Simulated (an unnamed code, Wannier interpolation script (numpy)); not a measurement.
# TaW: Hall response under strain

How sensitive is the Hall response of TaW to the lattice?

Method: PBE, plane waves, spinors with spin–orbit coupling; Wannier interpolation on the unnamed code's states.

## Step 1: The structure

It takes space group Cmmm (No. 65, orthorhombic). The conventional cell has a = 3.228 Å, b = 4.614 Å, c = 4.521 Å, α = 90.00°, β = 90.00°, γ = 90.00°. Ta has 4 W at 2.78 Å and 4 Ta at 2.82 Å nearest. Nearest to W lie 4 Ta at 2.78 Å and 4 W at 2.82 Å. Farther neighbours are not listed.

The cell is taken from the Materials Project. The cell comes from a database of computed structures and need not be a phase that has been made.

## Step 2: The state with spin–orbit coupling, the unnamed code

Without spin–orbit coupling the spin Hall conductivity of a non-magnetic crystal vanishes, so the run uses two-component states. It also sets the energy scale for the windows of the Wannier step. A path through the zone is solved too, as a test for the model.

Contents of input.yaml:

```yaml
crystal:
  lattice:
    - [1.61412879, -2.3070255, 0.0]
    - [1.61412879, 2.3070255, 0.0]
    - [0.0, 0.0, 4.52139841]
  atoms:
    - { symbol: Ta, position: [0.0, 0.0, 0.0] }
    - { symbol: W, position: [0.5, 0.5, 0.5] }
kpoints:
  mp_grid: { grid: [8, 8, 5] }
  band_path:
    path:
      - [0.0, 0.0, 0.0]
      - [-0.5, 0.5, 0.0]
      - [-0.3723803206, 0.6276196794, 0.0]
      - [0.3723803206, 0.3723803206, 0.0]
      - [0.0, 0.0, 0.0]
      - [0.0, 0.0, 0.5]
    npoints: 15
scf:
  occupations: { method: fermi_dirac, width: 0.05 }
  n_extra_bands: 27
  max_iter: 120
hamiltonian:
  xc: pbe
magnetization:
  noncollinear: true
  spin_orbit: true
output:
  write_bands: true
  eigenvalues: true
checkpoint:
  write: ck
```

Started as:

```console
> dft run input.yaml --threads 4 --pin off --max-ram 9216MiB --backend cpu --events-out ev --progress --plain --runs-dir out
```

Numbers of over 12 decimals in the logs are rounded to 6 here.

The log of the run:

```text
scf.n_extra_bands = 27 over 27 filled bands (N_el = 27.0): the run solves 54 bands
Engine: dft, x86_64-unknown-linux-gnu
Pseudopotentials: kind: paw_fr
Pseudopotential: Ta, paw_fr, valence charge 13, recommended cutoff 420 eV (normal), Ta.paw#standard-fr
Pseudopotential: W, paw_fr, valence charge 14, recommended cutoff 420 eV (normal), W.paw#standard-fr
Functional definition: PBE
[...]
k-point 0: bands = [... 23 lower, 20.1132, 20.3072, 20.3072, 20.7974, 20.7974, 21.8826, 21.8826, 23.1571, ... 23 higher]
  k-point 1: bands = [... 23 lower, 20.1902, 20.3211, 20.3211, 20.8052, 20.8052, 20.8468, 20.8468, 22.9795, ... 23 higher]
  k-point 2: bands = [... 23 lower, 19.5120, 19.7936, 19.7936, 20.2334, 20.2334, 21.9188, 21.9188, 22.4714, ... 23 higher]
  k-point 62: bands = [... 23 lower, 18.6476, 19.7862, 19.7862, 21.3726, 21.3726, 22.0177, 22.0177, 22.7161, ... 23 higher]
[key lines of the parts left out:]
SCF converged after 8 iterations
Magnetization: |M| = 0.0000 μB,  M = (+0.0000, +0.0000, +0.0000) μB
Free energy (F): -20364.421269 eV
Fermi energy:    20.323000 eV
```

Run time: 5.5 s. Hardware: 4 threads of Intel Xeon Platinum 8488C (Sapphire Rapids), shared host; peak memory 0.62 GiB; 21 s of CPU time.

Read from the output:

| Quantity | Value |
| --- | --- |
| Fermi energy | 20.32 eV |

The run, held to time reversal, converged; its Fermi energy lies at 20.32 eV on this program's zero.

## Step 3: Overlaps and projections

Hall sums need up to millions of k-points, far too many to solve directly. Wannier functions carry the Hamiltonian from a coarse mesh to any point. States in the frozen window are kept exactly on the mesh, and the wide outer window gives the s and p orbitals states to project on.

Trial orbitals: Ta 6s, Ta 6p, Ta 5d, W 6s, W 6p and W 5d (36 spinor functions). The windows are counted from the Fermi energy of the run before: outer to 37.9 eV above it, frozen to 3.0 eV.

input.yaml, the sections that differ from step 2:

```yaml
kpoints:
  mp_grid: { grid: [8, 8, 5] }
checkpoint:
  read: ck
output:
  wannier:
    kmesh: [5, 5, 3]
    projections:
      - { species: Ta, l: s, shell: 6 }
      - { species: Ta, l: p, shell: 6 }
      - { species: Ta, l: d, shell: 5 }
      - { species: W, l: s, shell: 6 }
      - { species: W, l: p, shell: 6 }
      - { species: W, l: d, shell: 5 }
    seedname: w
    disentanglement: { window: [11.75, 58.2], frozen_window: [11.75, 23.32] }
# crystal, scf, hamiltonian, magnetization: as in step 2
```

The log of the run:

```text
Ta: the file doesn't list 6p, so it is added from the neutral free atom; the dataset's partial waves leave at most 8.4e-4 of an orbital's norm unspanned inside its sphere
W: the file doesn't list 6p, so it is added from the neutral free atom; the dataset's partial waves leave at most 4.2e-4 of an orbital's norm unspanned inside its sphere
[...]
Crystal: 2 atoms, lattice volume = 33.674 Å³
[...]
k-point 0: bands = [... 23 lower, 20.1132, 20.3072, 20.3072, 20.7973, 20.7973, 21.8826, 21.8826, 23.1572, ... 23 higher]
  k-point 1: bands = [... 23 lower, 20.1902, 20.3210, 20.3210, 20.8052, 20.8052, 20.8468, 20.8468, 22.9796, ... 23 higher]
  k-point 2: bands = [... 23 lower, 19.5120, 19.7935, 19.7935, 20.2333, 20.2333, 21.9189, 21.9189, 22.4716, ... 23 higher]
  k-point 62: bands = [... 23 lower, 18.6476, 19.7863, 19.7863, 21.3727, 21.3727, 22.0177, 22.0177, 22.7161, ... 23 higher]
[key lines of the parts left out:]
SCF converged after 2 iterations
Magnetization: |M| = 0.0000 μB,  M = (+0.0000, +0.0000, +0.0000) μB
Free energy (F): -20364.421269 eV
Fermi energy:    20.322987 eV
```

Wall time 16 s (4 threads); peak memory 0.85 GiB.

The run wrote the overlaps, projections and energies for the next step.

## Step 4: Sums over the zone

Now the model is summed over the zone. Several meshes show the convergence; the finer ones use the symmetry of the state to skip equivalent points.

A script picks the subspace from the projections, lowers the spread by a short descent, and takes spin and orbital operators from the orthonormalised projections. Pairs of states closer than 0.02 eV are damped in the spin and orbital sums (the key broadening serves the optics alone). Meshes are rounded to multiples of the Wannier mesh, and the results are averaged over the point group, which imposes its zeros and equalities. The tops of the windows are set anew from the energies on the Wannier mesh. The key l_leaves_out drops the listed p shells from the orbital operator. 

Contents of berry.in:

```
seed = w
model = projections
fermi_energy = 20.32300
temperature = 100
threads = 4
electrons = 11
meshes = 20 20 12  45 45 27  65 65 39
reduce_mesh = true
outer_window = 11.75 57.14
frozen_window = 11.75 23.32
subspace_iterations = 15
spread_steps = 150
start = atomic
l_leaves_out = 2 5  # p shells of the metals
broadening = 0.05
bands_file = bands.tsv
path = 0 0 0  -0.5 0.5 0  -0.37238032 0.62761968 0  0.37238032 0.37238032 0  0 0 0  0 0 0.5
check_window = 1.5
```

Started as:

```console
> python berry.py berry.in
```

The log of the run:

```text
Wannier interpolation of Berry-phase quantities

 bands 86, functions 36, k-points 75 (5 5 3), neighbours 8
 states in the outer window: 60 to 68; frozen: 10 to 18
 subspace: Omega_I = 35.7737 A^2 after 15 iterations; least singular value of the projections 4.81e-02; spread descent 150 steps; share on the trial orbitals 0.9900
 total spread 43.5787 A^2
   n      centre (A)                     spread (A^2)
   1   -0.8879   -0.0006    0.0025     1.3147
   2    0.8863    0.0002   -0.0010     1.3152
   3   -0.0002    0.6251   -0.6114     1.3167
   4    0.0005   -0.6153    0.6291     1.3226
   5    0.8873   -0.0007    0.0017     1.3157
   6   -0.8871   -0.0007   -0.0009     1.3142
[...]
sums are averaged over 16 operations of the point group (8 with time reversal)
 Fermi level of the model for 11 electrons at 100 K: 20.2655 eV (-58 meV from the typed one)

 bands on the path within 1.5 eV of the Fermi level: miss against the run's own, r.m.s. 39.0 meV, largest 178 meV (730 levels)
 model ready after 24 s

 anomalous Hall conductivity at the Fermi level (S/cm)
   mesh            T = 0: yz          zx          xy    |  T: yz          zx          xy       seconds   points summed
   20   20   12          0.0         0.0         0.0  |         0.0         0.0         0.0       4.0      4800
   45   45   27          0.0         0.0         0.0  |         0.0         0.0         0.0       7.2      9375
   65   65   39          0.0         0.0         0.0  |         0.0         0.0         0.0      19.8     25725
 mesh 20 20 12: spin Hall z:xy x:yz y:zx    -450.8    -539.1    -472.9; orbital    3894.3    4537.4    4230.3; Nernst   0.000   0.000   0.000
 mesh 45 45 27: spin Hall z:xy x:yz y:zx    -499.3    -545.7    -549.5; orbital    3904.3    4590.7    4217.2; Nernst   0.000   0.000   0.000
 mesh 65 65 39: spin Hall z:xy x:yz y:zx    -509.3    -541.0    -534.6; orbital    3915.0    4573.9    4224.0; Nernst   0.000   0.000   0.000
 largest part removed by the averaging on the shifted mesh 20 20 12 (noise of model and mesh): ahc 31, shc 38, ohc 102

 at the Fermi level, T = 100 K: states below 11.000, density of states 1.594 /eV a cell
[...]
plasma energies xx yy zz (eV):    7.617    7.719    7.649
[...]
spin Hall conductivity ((hbar/e) S/cm); rows current, columns field
   x         0.0        0.0        0.0
             0.0        0.0     -541.0
             0.0      476.3        0.0
   y         0.0        0.0      743.8
             0.0        0.0        0.0
          -534.6        0.0        0.0
   z         0.0     -509.3        0.0
           757.1        0.0        0.0
             0.0        0.0        0.0
 orbital (atom-centred) Hall conductivity ((hbar/e) S/cm); rows current, columns field
   x         0.0        0.0        0.0
             0.0        0.0     4573.9
             0.0    -4639.3        0.0
   y         0.0        0.0    -4249.1
             0.0        0.0        0.0
          4224.0        0.0        0.0
   z         0.0     3915.0        0.0
         -4291.3        0.0        0.0
             0.0        0.0        0.0
[...]
done after 55 s
```

The job ended after 55 s (4 threads; peak memory 0.43 GiB; 2.7 min of CPU time).

Counting electrons on the dense mesh moves the Fermi energy by -58 meV from the typed one; the mesh and smearing of the self-consistent run and the miss of the model all enter. All sums of the script use the moved value.

The model follows the run's bands within 1.5 eV of the Fermi energy to 39 meV r.m.s. and 178 meV at worst, inside the 50 and 400 meV that were set as limits.

On the meshes from coarse to fine the spin Hall component z:xy at 100 K reads -451, -499 and -509 (hbar/e) S/cm. The last step changes it by about 2 %.

T = 100 K, mesh [65, 65, 39]. The spin Hall conductivity by shift of the Fermi energy, zero at the neutral filling; values in (hbar/e) S/cm:

```tsv
shift of the Fermi energy (eV)	z:xy	x:yz	y:zx
-1.50	-551	-324	-405
-1.40	-545	-380	-498
-1.35	-573	-414	-575
-1.25	-583	-558	-709
-1.20	-610	-699	-874
-1.10	-690	-589	-1190
-1.00	-383	-650	-825
-0.95	-210	-542	-421
-0.85	-52.1	-383	-33.2
-0.75	-98.1	-270	142
-0.70	-220	-204	-1.9
-0.60	-474	-105	-46.4
-0.55	-620	-114	-25.3
-0.45	-744	-119	-74.6
-0.35	-677	-157	-134
-0.30	-616	-145	-201
-0.20	-499	-200	-289
-0.10	-423	-333	-386
-0.05	-451	-441	-461
0.00	-509	-541	-535
0.05	-580	-649	-599
0.10	-655	-750	-673
0.20	-860	-885	-873
0.30	-934	-946	-1017
0.35	-950	-975	-1056
0.45	-994	-996	-1120
0.55	-965	-929	-1099
0.60	-921	-873	-1008
0.70	-889	-756	-897
0.75	-938	-729	-816
0.85	-957	-810	-746
0.95	-942	-814	-732
1.00	-898	-800	-864
1.10	-803	-782	-820
1.20	-708	-783	-771
1.25	-658	-776	-747
1.35	-609	-750	-729
1.40	-592	-717	-718
1.50	-612	-706	-715
```

## Step 5: Self-consistent run, the unnamed code

The cell is changed (volume strain -0.030, counted from the unstrained cell), and the chain is run anew.

The cell differs from the one that the last finished run ended in (a 2.816 → 2.787 Å, b 2.816 → 2.787 Å, c 4.521 → 4.476 Å).

input.yaml, the sections that differ from step 3:

```yaml
crystal:
  lattice:
    - [1.59782334, -2.28372062, 0.0]
    - [1.59782334, 2.28372062, 0.0]
    - [0.0, 0.0, 4.4757246]
  atoms:
    - { symbol: Ta, position: [0.0, 0.0, 0.0] }
    - { symbol: W, position: [0.5, 0.5, 0.5] }
kpoints:
  mp_grid: { grid: [8, 8, 5] }
  band_path:
    path:
      - [0.0, 0.0, 0.0]
      - [-0.5, 0.5, 0.0]
      - [-0.3723803198, 0.6276196802, 0.0]
      - [0.3723803198, 0.3723803198, 0.0]
      - [0.0, 0.0, 0.0]
      - [0.0, 0.0, 0.5]
    npoints: 15
output:
  write_bands: true
  eigenvalues: true
checkpoint:
  write: ck
# scf, hamiltonian, magnetization: as in step 3
```

Started as:

```console
> dft run input.yaml --threads 4 --pin off --max-ram 9216MiB --backend cpu --events-out ev --progress --plain --runs-dir out
```

The log of the run:

```text
[...]
Crystal: 2 atoms, lattice volume = 32.664 Å³
Basis set: ecut = 420 eV, 641 PW (Γ)
Bands: 54, of which v1, the nominal top of the filled ones, is band 27 counted from 1 (26 counted from 0)
Symmetry: 8 space group operations + 8 with time reversal
[...]
k-points: 63 of 320
Projection manifold: j_resolved (fully-relativistic pseudo-atomic orbitals)
[...]
k-point 0: bands = [... 23 lower, 20.8010, 21.0011, 21.0011, 21.4974, 21.4974, 22.7352, 22.7352, 23.9646, ... 23 higher]
  k-point 1: bands = [... 23 lower, 20.8871, 21.0167, 21.0167, 21.5092, 21.5092, 21.6366, 21.6366, 23.7692, ... 23 higher]
  k-point 2: bands = [... 23 lower, 20.2111, 20.4568, 20.4568, 20.9225, 20.9225, 22.6804, 22.6804, 23.2382, ... 23 higher]
  k-point 62: bands = [... 23 lower, 19.3093, 20.4637, 20.4637, 22.1126, 22.1126, 22.7781, 22.7781, 23.4994, ... 23 higher]
[key lines of the parts left out:]
SCF converged after 8 iterations
Magnetization: |M| = 0.0000 μB,  M = (+0.0000, +0.0000, +0.0000) μB
Free energy (F): -20364.375202 eV
Fermi energy:    21.037475 eV
```

It took 5.3 s on 4 threads; peak memory 0.62 GiB; 20 s of CPU time.

Read from the output:

```
Fermi energy : 21.04 eV
```

The run, held to time reversal, converged; its Fermi energy lies at 21.04 eV on this program's zero.

## Step 6: Wannier functions

The Wannier step is made anew for this run.

Trial orbitals: Ta 6s, Ta 6p, Ta 5d, W 6s, W 6p and W 5d (36 spinor functions). The windows are counted from the Fermi energy of the run before: outer to 38.6 eV above it, frozen to 3.0 eV.

input.yaml, the sections that differ from step 5:

```yaml
kpoints:
  mp_grid: { grid: [8, 8, 5] }
checkpoint:
  read: ck
output:
  wannier:
    kmesh: [5, 5, 3]
    projections:
      - { species: Ta, l: s, shell: 6 }
      - { species: Ta, l: p, shell: 6 }
      - { species: Ta, l: d, shell: 5 }
      - { species: W, l: s, shell: 6 }
      - { species: W, l: p, shell: 6 }
      - { species: W, l: d, shell: 5 }
    seedname: w
    disentanglement: { window: [12.33, 59.69], frozen_window: [12.33, 24.04] }
# crystal, scf, hamiltonian, magnetization: as in step 5
```

The log of the run:

```text
[...]
Crystal: 2 atoms, lattice volume = 32.664 Å³
Basis set: ecut = 420 eV, 641 PW (Γ)
Bands: 54, of which v1, the nominal top of the filled ones, is band 27 counted from 1 (26 counted from 0)
Symmetry: 8 space group operations + 8 with time reversal
[...]
k-points: 63 of 320
Projection manifold: j_resolved (fully-relativistic pseudo-atomic orbitals)
[...]
k-point 0: bands = [... 23 lower, 20.8010, 21.0011, 21.0011, 21.4974, 21.4974, 22.7352, 22.7352, 23.9646, ... 23 higher]
  k-point 1: bands = [... 23 lower, 20.8871, 21.0167, 21.0167, 21.5092, 21.5092, 21.6366, 21.6366, 23.7692, ... 23 higher]
  k-point 2: bands = [... 23 lower, 20.2111, 20.4569, 20.4569, 20.9225, 20.9225, 22.6804, 22.6804, 23.2382, ... 23 higher]
  k-point 62: bands = [... 23 lower, 19.3093, 20.4637, 20.4637, 22.1126, 22.1126, 22.7781, 22.7781, 23.4994, ... 23 higher]
[key lines of the parts left out:]
SCF converged after 2 iterations
Magnetization: |M| = 0.0000 μB,  M = (+0.0000, +0.0000, +0.0000) μB
Free energy (F): -20364.375202 eV
Fermi energy:    21.037474 eV
```

It took 15 s on 4 threads; peak memory 0.84 GiB.

The run wrote the overlaps, projections and energies for the next step.

## Step 7: Sums over the zone

The script again builds its own model from the overlaps and sums it.

Contents of berry.in:

```
seed = w
model = projections
fermi_energy = 21.03747
temperature = 100
threads = 4
electrons = 11
meshes = 20 20 12  40 40 24  60 60 36
reduce_mesh = true
outer_window = 12.33 58.63
frozen_window = 12.33 24.04
subspace_iterations = 15
spread_steps = 150
start = atomic
broadening = 0.05
bands_file = bands.tsv
path = 0 0 0  -0.5 0.5 0  -0.37238032 0.62761968 0  0.37238032 0.37238032 0  0 0 0  0 0 0.5
check_window = 1.5
```

Started as:

```console
> python berry.py berry.in
```

The log of the run:

```text
Wannier interpolation of Berry-phase quantities

 bands 86, functions 36, k-points 75 (5 5 3), neighbours 8
 states in the outer window: 60 to 68; frozen: 10 to 18
 subspace: Omega_I = 35.4021 A^2 after 15 iterations; least singular value of the projections 4.52e-02; spread descent 150 steps; share on the trial orbitals 0.9898
 total spread 42.9971 A^2
   n      centre (A)                     spread (A^2)
   1   -0.0007   -0.0013    0.0005     1.0389
   2    0.0004   -0.6199    0.6199     1.3124
   3   -0.0009   -0.6227   -0.6162     1.3120
   4   -0.0004   -0.6242   -0.6133     1.3113
   5    0.8828    0.0005   -0.0002     1.2968
   6    0.8834    0.0004   -0.0007     1.2969
[...]
sums are averaged over 16 operations of the point group (8 with time reversal)
 Fermi level of the model for 11 electrons at 100 K: 20.9841 eV (-53 meV from the typed one)

 bands on the path within 1.5 eV of the Fermi level: miss against the run's own, r.m.s. 44.2 meV, largest 183 meV (720 levels)
 model ready after 23 s

 anomalous Hall conductivity at the Fermi level (S/cm)
   mesh            T = 0: yz          zx          xy    |  T: yz          zx          xy       seconds   points summed
   20   20   12          0.0         0.0         0.0  |         0.0         0.0         0.0       4.1      4800
   40   40   24          0.0         0.0         0.0  |         0.0         0.0         0.0       6.2      7875
   60   60   36          0.0         0.0         0.0  |         0.0         0.0         0.0      17.2     22575
 mesh 20 20 12: spin Hall z:xy x:yz y:zx    -502.9    -522.1    -556.8; orbital    4241.5    4562.6    4555.2; Nernst   0.000   0.000   0.000
 mesh 40 40 24: spin Hall z:xy x:yz y:zx    -512.9    -617.3    -563.9; orbital    4214.1    4640.1    4513.3; Nernst   0.000   0.000   0.000
 mesh 60 60 36: spin Hall z:xy x:yz y:zx    -527.4    -575.5    -565.9; orbital    4199.0    4640.2    4522.0; Nernst   0.000   0.000   0.000
 largest part removed by the averaging on the shifted mesh 20 20 12 (noise of model and mesh): ahc 4, shc 50, ohc 124

 at the Fermi level, T = 100 K: states below 11.001, density of states 1.612 /eV a cell
[...]
plasma energies xx yy zz (eV):    8.076    8.421    7.984
[...]
spin Hall conductivity ((hbar/e) S/cm); rows current, columns field
   x         0.0        0.0        0.0
             0.0        0.0     -575.5
             0.0      511.2        0.0
   y         0.0        0.0      766.5
             0.0        0.0        0.0
          -565.9        0.0        0.0
   z         0.0     -527.4        0.0
           760.8        0.0        0.0
             0.0        0.0        0.0
 orbital (atom-centred) Hall conductivity ((hbar/e) S/cm); rows current, columns field
   x         0.0        0.0        0.0
             0.0        0.0     4640.2
             0.0    -4782.5        0.0
   y         0.0        0.0    -4405.6
             0.0        0.0        0.0
          4522.0        0.0        0.0
   z         0.0     4199.0        0.0
         -4466.9        0.0        0.0
             0.0        0.0        0.0
[...]
done after 51 s
```

It took 51 s on 4 threads; peak memory 0.43 GiB.

Counting electrons on the dense mesh moves the Fermi energy by -53 meV from the typed one; the mesh and smearing of the self-consistent run and the miss of the model all enter. All sums of the script use the moved value.

The model follows the run's bands within 1.5 eV of the Fermi energy to 44 meV r.m.s. and 183 meV at worst, inside the 50 and 400 meV that were set as limits.

On the meshes from coarse to fine the spin Hall component z:xy at 100 K reads -503, -513 and -527 (hbar/e) S/cm. The last step changes it by about 3 %, in the same direction as the step before and not much less, so it is still drifting.

[end of part 1 of 2]

[Logs and program files are shortened in this print: banners, set-up blocks, solver, clock and traceback lines can be left out without a mark of their own.]

[Logs are printed without paths, hosts, clocks, repeated set-up lines and the standing remarks that a program may print on its own settings, such as how far it seeks lower states.]

[Hosts, paths, dates, database ids (printed as entryN), source tags and the programs' standing remarks are cut or masked in the printed files.]

[Where a cell is said to come from a database of computed structures, the database is the Materials Project.]

[Lattice constants of own cells that a recipe calls measured were typed without a cited source.]
